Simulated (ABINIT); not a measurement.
# Converging GW for AlPO4 (P6_3mc) in ABINIT

What does each rung of G0W0 on AlPO4 (P6_3mc) cost, and what does it buy?

Program: ABINIT 10.8.3. Level of theory: LDA and many-body steps on it, plane waves. Results are calculated unless marked as measured.

### Step 1. Starting point

Symmetry: P6_3mc, No. 186, hexagonal system. Conventional cell: a = 5.286 Å, b = 5.286 Å, c = 8.629 Å, α = 90.00°, β = 90.00°, γ = 120.00°. Nearest to Al lie 4 O at 1.72 Å. P has 4 O at 1.51 Å nearest. Nearest to O lie 1 P at 1.51 Å and 1 Al at 1.72 Å. Nearest to O lie 1 P at 1.51 Å and 1 Al at 1.72 Å. Farther neighbours and most contacts between anions are not listed.

The cell and positions are those that the Materials Project relaxed with its own functionals (PBE, PBE+U or r2SCAN), kept fixed.

### Step 2. Empty states on the mesh, 3×3×2 mesh, 533 bands

This step: ABINIT 10.8.3; DFT, LDA, plane waves, norm-conserving pseudopotentials.

The sums over transitions need many empty states on a uniform mesh; this step solves for them.

Input file run.abi:

```
acell 3*1.0 Angstrom
rprim 
  5.286038595291 -0.000000000023 0.000000000000
  -2.643019297626 4.577843708919 0.000000000000
  0.000000000000 0.000000000000 8.629421130000
ntypat 3
znucl 13 15 8
natom 12
typat 1 1 2 2 3 3 3 3 3 3 3 3
xred 
  0.333333333333 0.666666666667 0.061953480000
  0.666666666667 0.333333333333 0.561953480000
  0.666666666667 0.333333333333 0.936991050000
  0.333333333333 0.666666666667 0.436991050000
  0.021461586667 0.510730793333 0.495434450000
  0.510730793333 0.021461586667 0.995434450000
  0.978538413333 0.489269206667 0.995434450000
  0.333333333333 0.666666666667 0.261550200000
  0.666666666667 0.333333333333 0.761550200000
  0.489269206667 0.510730793333 0.495434450000
  0.489269206667 0.978538413333 0.495434450000
  0.510730793333 0.489269206667 0.995434450000
pp_dirpath "pseudos"
pseudos "Al.upf, P.upf, O.upf"
ecut 36
ngkpt 3 3 2
nshiftk 1
shiftk 0 0 0
kptopt 1
chksymbreak 0
iscf -2
irdden 1
istwfk *1
nband 533
nbdbuf 48
tolwfr 1e-09
nstep 60
prtvol 0
indata_prefix "in"
outdata_prefix "out"
tmpdata_prefix "tmp"
```

Run with:

```console
$ OMP_NUM_THREADS=1 mpirun -n 6 abinit run.abi > log
```

Numbers of over 12 decimals in the logs are rounded to 6 here.

Log:

```text
.Version 10.8.3 of ABINIT. v10.8.2 released Aug 2026.

 Symmetries : space group P6_3 m c (#186); Bravais hP (primitive hexag.)
[... echo of the input left out ...]
== DATASET  1 ==================================================================
-   mpi_nproc: 6, omp_nthreads: 1 (-1 if OMP is not activated)

--- !DatasetInfo
iteration_state: {dtset: 1, }
dimensions: {natom: 12, nkpt: 6, mband: 533, nsppol: 1, nspinor: 1, nspden: 1, mpw: 14624, }
cutoff_energies: {ecut:  36.0, pawecutdg:  -1.0, }
[...]
3.53383    3.53442    3.53443    3.53965    3.53966    3.54749    3.54752    3.55140
   3.55156    3.55722    3.56228    3.56395    3.56742    3.56775    3.57030    3.57512
   3.57866    3.57986    3.58110    3.58472    3.60077
 prteigrs : prtvol=0 or 1, do not print more k-points.

== END DATASET(S) ==============================================================
================================================================================

 -outvars: echo values of variables after computation  --------
            nband         533
             nkpt           6
          spgroup         186
 [... the other variables as echoed above ...]

 Calculation completed.
```

Run time: 14 min. Hardware: 6 MPI ranks of Arm Neoverse V1, shared host; peak memory 1.7 GiB; 83 min of CPU time.

Numbers from this step:

| Quantity | Value |
| --- | --- |
| gap | 5.343 eV |
| k of the valence top | 0, 0, 0 |
| k of the conduction bottom | 0, 0, 0 |
| least direct gap | 5.343 eV |
| k points computed | 6 |
| lowest point of the top converged band, above the valence top | 94.0341 eV |

On this mesh the gap is 5.343 eV.

The density comes from a self-consistent run that is not shown.

### Step 3. Screening, 3×3×2 mesh, 121 bands, screening to 68.6 eV

The RPA dielectric matrix is built and inverted for each q.

This step: RPA screening on LDA, plane waves, norm-conserving pseudopotentials.

run.abi: that of step 2 with these lines changed.

```diff
@@ -30,10 +30,11 @@
 chksymbreak 0
-iscf -2
-irdden 1
 istwfk *1
-nband 533
-nbdbuf 48
-tolwfr 1e-09
-nstep 60
-prtvol 0
+occopt 1
+irdwfk 1
+optdriver 3
+nband 121
+ecuteps 2.52
+inclvkb 2
+awtr 1
+symchi 1
 indata_prefix "in"
```

Run with:

```console
$ OMP_NUM_THREADS=1 mpirun -n 8 abinit run.abi > log
```

Log:

```text
.Version 10.8.3 of ABINIT. v10.8.2 released Aug 2026.

 Symmetries : space group P6_3 m c (#186); Bravais hP (primitive hexag.)
[... echo of the input left out ...]
== DATASET  1 ==================================================================
-   mpi_nproc: 8, omp_nthreads: 1 (-1 if OMP is not activated)

--- !DatasetInfo
iteration_state: {dtset: 1, }
dimensions: {natom: 12, nkpt: 6, mband: 121, nsppol: 1, nspinor: 1, nspden: 1, mpw: 14624, }
cutoff_energies: {ecut:  36.0, pawecutdg:  -1.0, }
electrons: {nelect:   6.40000000E+01, charge:   0.00000000E+00, occopt:   1.00000000E+00, tsmear:   1.00000000E-02, }

 SCREENING: Calculation of the susceptibility and dielectric matrices

 Based on a program developped by R.W. Godby, V. Olevano, G. Onida, and L. Reining.
 Incorporated in ABINIT by V. Olevano, G.-M. Rignanese, and M. Torrent.
.Using double precision arithmetic ; gwpc =  8

[... cell and pseudopotentials left out ...]
--------------------------------------------------------------------------------

 ==== K-mesh for the wavefunctions ====
 Number of points in the irreducible wedge :     6
[... list of points left out ...]
 Together with 12 symmetry operations and time-reversal symmetry
 yields    18 points in the full Brillouin Zone.

 ==== Q-mesh for the screening function ====
 Number of points in the irreducible wedge :     6
[... list of points left out ...]
 Together with 12 symmetry operations and time-reversal symmetry
 yields    18 points in the full Brillouin Zone.

 setmesh: FFT mesh size selected  =    30x   30x   60
          total number of points  =        54000

 vcoul_init : cutoff-mode = AUXILIARY_FUNCTION
 q-points for optical limit:   1
     1)      0.000010    0.000020    0.000030

- screening: taking advantage of time-reversal symmetry
- Maximum band index for partially occupied states nbvw = 32
- Remaining bands to be divided among processors   nbcw = 89
- Number of bands treated by each node ~11

 Number of electrons calculated from density =   64.0000; Expected =   64.0000
 average of density, n =  0.045416
 r_s =    1.7387
 omega_plasma =   20.5571 [eV]

 calculating chi0 at frequencies [eV] :
  1    0.000000E+00    0.000000E+00
  2    0.000000E+00    2.055705E+01

--------------------------------------------------------------------------------
  q-point number  1        q = ( 0.000000, 0.000000, 0.000000) [r.l.u.]
--------------------------------------------------------------------------------
[... chi0 elements left out ...]
 For q-point:  0.000010 0.000020 0.000030
  dielectric constant =   1.9578
  dielectric constant without local fields =   2.1015

  Average fulfillment of the sum rule on Im[epsilon] for q-point    1 :     41.15  [%]
[... wings left out ...]
  q-point number  2        q = ( 0.333333, 0.000000, 0.000000) [r.l.u.]
--------------------------------------------------------------------------------
[... chi0 elements left out ...]
  Average fulfillment of the sum rule on Im[epsilon] for q-point    2 :     46.14  [%]

 [... 4 further q-points ...]
```

Wall time 72 s (8 MPI ranks); peak memory 4.3 GiB; 9.6 min of CPU time.

This step gave:

```yaml
eps_infinity_with_local_fields_on_this_mesh_along_the_program_s_q_direction: 1.958
the_same_without_local_fields: 2.102
plasma_frequency: 20.56 eV
plane_waves_in_the_screening_matrix: 287
```

Local fields lower ε∞ by 7 %. On a Γ-centred mesh this coarse the value itself is usually too large, while a short band sum pulls it down.

### Step 4. 121 bands, 68.6 eV

The self-energy is evaluated for the states that the input lists, and the levels follow from it, in one-shot runs by the linearised quasiparticle equation.

This step: G0W0 on LDA, plane waves, norm-conserving pseudopotentials.

run.abi: that of step 3 with these lines changed.

```diff
@@ -33,8 +33,17 @@
 irdwfk 1
-optdriver 3
+optdriver 4
 nband 121
+gwcalctyp 0
+ecutsigx 36
+symsigma 1
+nkptgw 2
+kptgw 
+  0.0000000000 0.0000000000 0.0000000000
+  0.0000000000 0.0000000000 0.5000000000
+bdgw 
+  31 34
+  31 34
 ecuteps 2.52
-inclvkb 2
-awtr 1
-symchi 1
+irdscr 1
+ppmodel 1
 indata_prefix "in"
```

Log:

```text
.Version 10.8.3 of ABINIT. v10.8.2 released Aug 2026.

 Symmetries : space group P6_3 m c (#186); Bravais hP (primitive hexag.)
[... echo of the input left out ...]
== DATASET  1 ==================================================================
-   mpi_nproc: 8, omp_nthreads: 1 (-1 if OMP is not activated)

--- !DatasetInfo
iteration_state: {dtset: 1, }
dimensions: {natom: 12, nkpt: 6, mband: 121, nsppol: 1, nspinor: 1, nspden: 1, mpw: 14624, }
cutoff_energies: {ecut:  36.0, pawecutdg:  -1.0, }
electrons: {nelect:   6.40000000E+01, charge:   0.00000000E+00, occopt:   1.00000000E+00, tsmear:   1.00000000E-02, }

 SIGMA: Calculation of the GW corrections

 Based on a program developped by R.W. Godby, V. Olevano, G. Onida, and L. Reining.
 Incorporated in ABINIT by V. Olevano, G.-M. Rignanese, and M. Torrent.
.Using double precision arithmetic ; gwpc =  8

[... cell and pseudopotentials left out ...]
--------------------------------------------------------------------------------

 ==== K-mesh for the wavefunctions ====
 Number of points in the irreducible wedge :     6
[... list of points left out ...]
 Together with 12 symmetry operations and time-reversal symmetry
 yields    18 points in the full Brillouin Zone.

 ==== Q-mesh for screening function ====
 Number of points in the irreducible wedge :     6
[... list of points left out ...]
 Together with 12 symmetry operations and time-reversal symmetry
 yields    18 points in the full Brillouin Zone.

 vcoul_init : cutoff-mode = AUXILIARY_FUNCTION
 q-points for optical limit:   1
     1)      0.000010    0.000020    0.000030
 setmesh: FFT mesh size selected  =    48x   48x   90
          total number of points  =       207360

 Number of electrons calculated from density =   64.0000; Expected =   64.0000
 average of density, n =  0.045416
 r_s =    1.7387
 omega_plasma =   20.5571 [eV]

 === KS Band Gaps ===
  >>>> For spin  1
   Minimum direct gap =   5.3430 [eV], located at k-point      :   0.0000  0.0000  0.0000
   Fundamental gap    =   5.3430 [eV], Top of valence bands at :   0.0000  0.0000  0.0000
                                       Bottom of conduction at :   0.0000  0.0000  0.0000
 SIGMA fundamental parameters:
 PLASMON POLE MODEL  1
 number of plane-waves for SigmaX                14547
 number of plane-waves for SigmaC and W            287
 number of plane-waves for wavefunctions         14547
 number of bands                                   121
 number of independent spin polarizations            1
 number of spinorial components                      1
 number of k-points in IBZ                           6
 number of q-points in IBZ                           6
 number of symmetry operations                      12
 number of k-points in BZ                           18
 number of q-points in BZ                           18
 number of frequencies for dSigma/dE                 9
 frequency step for dSigma/dE [eV]                0.25
 number of omega for Sigma on real axis              0
 max omega for Sigma on real axis  [eV]           0.00
 zcut for avoiding poles [eV]                     0.10

 EPSILON^-1 parameters (SCR file):
 dimension of the eps^-1 matrix on file            287
 dimension of the eps^-1 matrix used               287
 number of plane-waves for wavefunctions         14547
 number of bands                                   121
 number of q-points in IBZ                           6
 number of frequencies                               2
 number of real frequencies                          1
 number of imag frequencies                          1

 matrix elements of self-energy operator (all in [eV])

 Perturbative Calculation

--- !SelfEnergy_ee
iteration_state: {dtset: 1, }
kpoint     : [   0.000,    0.000,    0.000, ]
spin       : 1
KS_gap     :    5.343
QP_gap     :    8.331
Delta_QP_KS:    2.988
data: !SigmaeeData |
     Band     E0 <VxcDFT>   SigX SigC(E0)      Z dSigC/dE  Sig(E)    E-E0       E
       31  -1.641 -20.050 -25.868   4.087   0.825  -0.213 -21.477  -1.427  -3.068
       32  -1.636 -20.063 -25.878   4.086   0.825  -0.213 -21.489  -1.425  -3.061
       33   3.708  -8.016  -4.059  -2.214   0.896  -0.116  -6.454   1.562   5.270
       34   5.816  -9.901  -5.102  -2.475   0.884  -0.132  -7.848   2.053   7.869

--- !SelfEnergy_ee
iteration_state: {dtset: 1, }
kpoint     : [   0.000,    0.000,    0.500, ]
spin       : 1
KS_gap     :    6.064
QP_gap     :    9.134
Delta_QP_KS:    3.070
data: !SigmaeeData |
     Band     E0 <VxcDFT>   SigX SigC(E0)      Z dSigC/dE  Sig(E)    E-E0       E
       31  -1.638 -20.057 -25.873   4.087   0.825  -0.213 -21.483  -1.426  -3.065
       32  -1.638 -20.057 -25.873   4.087   0.825  -0.213 -21.483  -1.426  -3.065
       33   4.425  -8.299  -4.289  -2.171   0.894  -0.119  -6.655   1.644   6.069
       34   4.425  -8.299  -4.289  -2.171   0.894  -0.119  -6.655   1.644   6.069

== END DATASET(S) ==============================================================
================================================================================

 -outvars: echo values of variables after computation  --------
           etotal      0.0000000000E+00
            nband         121
             nkpt           6
          spgroup         186
 [... the other variables as echoed above ...]

 Calculation completed.
```

Run time: 8.6 s. Hardware: 8 MPI ranks; peak memory 2.4 GiB.

This step gave:

```
G0W0 gap on the points computed              : 8.331 eV
starting gap on the mesh                     : 5.343 eV
k of the valence top                         : 0, 0, 0
k of the conduction bottom                   : 0, 0, 0
Z at the valence top                         : 0.825
Z at the conduction bottom                   : 0.896
least direct G0W0 gap on the computed points : 8.331 eV
```

The gap on the mesh goes from 5.34 eV to 8.33 eV, a correction of +2.99 eV.

### Step 5. Screening, 3×3×2 mesh, 168 bands, screening to 90.6 eV

This step: RPA screening on LDA, plane waves, norm-conserving pseudopotentials.

run.abi: that of step 4 with these lines changed.

```diff
@@ -33,17 +33,8 @@
 irdwfk 1
-optdriver 4
-nband 121
-gwcalctyp 0
-ecutsigx 36
-symsigma 1
-nkptgw 2
-kptgw 
-  0.0000000000 0.0000000000 0.0000000000
-  0.0000000000 0.0000000000 0.5000000000
-bdgw 
-  31 34
-  31 34
-ecuteps 2.52
-irdscr 1
-ppmodel 1
+optdriver 3
+nband 168
+ecuteps 3.33
+inclvkb 2
+awtr 1
+symchi 1
 indata_prefix "in"
```

Log:

```text
.Version 10.8.3 of ABINIT. v10.8.2 released Aug 2026.

 Symmetries : space group P6_3 m c (#186); Bravais hP (primitive hexag.)
[... echo of the input left out ...]
== DATASET  1 ==================================================================
-   mpi_nproc: 8, omp_nthreads: 1 (-1 if OMP is not activated)

--- !DatasetInfo
iteration_state: {dtset: 1, }
dimensions: {natom: 12, nkpt: 6, mband: 168, nsppol: 1, nspinor: 1, nspden: 1, mpw: 14624, }
cutoff_energies: {ecut:  36.0, pawecutdg:  -1.0, }
electrons: {nelect:   6.40000000E+01, charge:   0.00000000E+00, occopt:   1.00000000E+00, tsmear:   1.00000000E-02, }

 SCREENING: Calculation of the susceptibility and dielectric matrices

 Based on a program developped by R.W. Godby, V. Olevano, G. Onida, and L. Reining.
 Incorporated in ABINIT by V. Olevano, G.-M. Rignanese, and M. Torrent.
.Using double precision arithmetic ; gwpc =  8

[... cell and pseudopotentials left out ...]
--------------------------------------------------------------------------------

 ==== K-mesh for the wavefunctions ====
 Number of points in the irreducible wedge :     6
[... list of points left out ...]
 Together with 12 symmetry operations and time-reversal symmetry
 yields    18 points in the full Brillouin Zone.

 ==== Q-mesh for the screening function ====
 Number of points in the irreducible wedge :     6
[... list of points left out ...]
 Together with 12 symmetry operations and time-reversal symmetry
 yields    18 points in the full Brillouin Zone.

 setmesh: FFT mesh size selected  =    32x   32x   60
          total number of points  =        61440

 vcoul_init : cutoff-mode = AUXILIARY_FUNCTION
 q-points for optical limit:   1
     1)      0.000010    0.000020    0.000030

- screening: taking advantage of time-reversal symmetry
- Maximum band index for partially occupied states nbvw = 32
- Remaining bands to be divided among processors   nbcw = 136
- Number of bands treated by each node ~17

 Number of electrons calculated from density =   64.0000; Expected =   64.0000
 average of density, n =  0.045416
 r_s =    1.7387
 omega_plasma =   20.5571 [eV]

 calculating chi0 at frequencies [eV] :
  1    0.000000E+00    0.000000E+00
  2    0.000000E+00    2.055705E+01

--------------------------------------------------------------------------------
  q-point number  1        q = ( 0.000000, 0.000000, 0.000000) [r.l.u.]
--------------------------------------------------------------------------------
[... chi0 elements left out ...]
 For q-point:  0.000010 0.000020 0.000030
  dielectric constant =   1.9618
  dielectric constant without local fields =   2.1223

  Average fulfillment of the sum rule on Im[epsilon] for q-point    1 :     50.91  [%]
[... wings left out ...]
  q-point number  2        q = ( 0.333333, 0.000000, 0.000000) [r.l.u.]
--------------------------------------------------------------------------------
[... chi0 elements left out ...]
  Average fulfillment of the sum rule on Im[epsilon] for q-point    2 :     55.38  [%]

 [... 4 further q-points ...]
```

Wall time 1.9 min (8 MPI ranks); peak memory 4.9 GiB; 16 min of CPU time.

This step gave:

```
ε∞ with local fields, on this mesh, along the program's q direction : 1.962
the same without local fields                                       : 2.122
plasma frequency                                                    : 20.56 eV
plane waves in the screening matrix                                 : 391
```

(Continued in part 2 of 2.)

[Paths, hosts, dates, memory and timing lines, banners, echoed tables and standing remarks are left out of the program output.]

[Logs are printed without paths, hosts, clocks, repeated set-up lines and the standing remarks that a program may print on its own settings, such as how far it seeks lower states.]

[Runs of the session that timed out or met a known fault of the program may be left out.]

[Hosts, paths, dates, database ids (printed as entryN), source tags and the programs' standing remarks are cut or masked in the printed files.]

[G0W0 gaps are taken among the corrected bands and points alone; a level outside them can change the order at an edge.]

[Where the unnamed code stands beside ABINIT at settings called matched, ABINIT's density can come from a denser mesh and the files from another edition; pairs whose starting gaps differed by over 0.03 eV were left out, so agreement reads better than it is.]
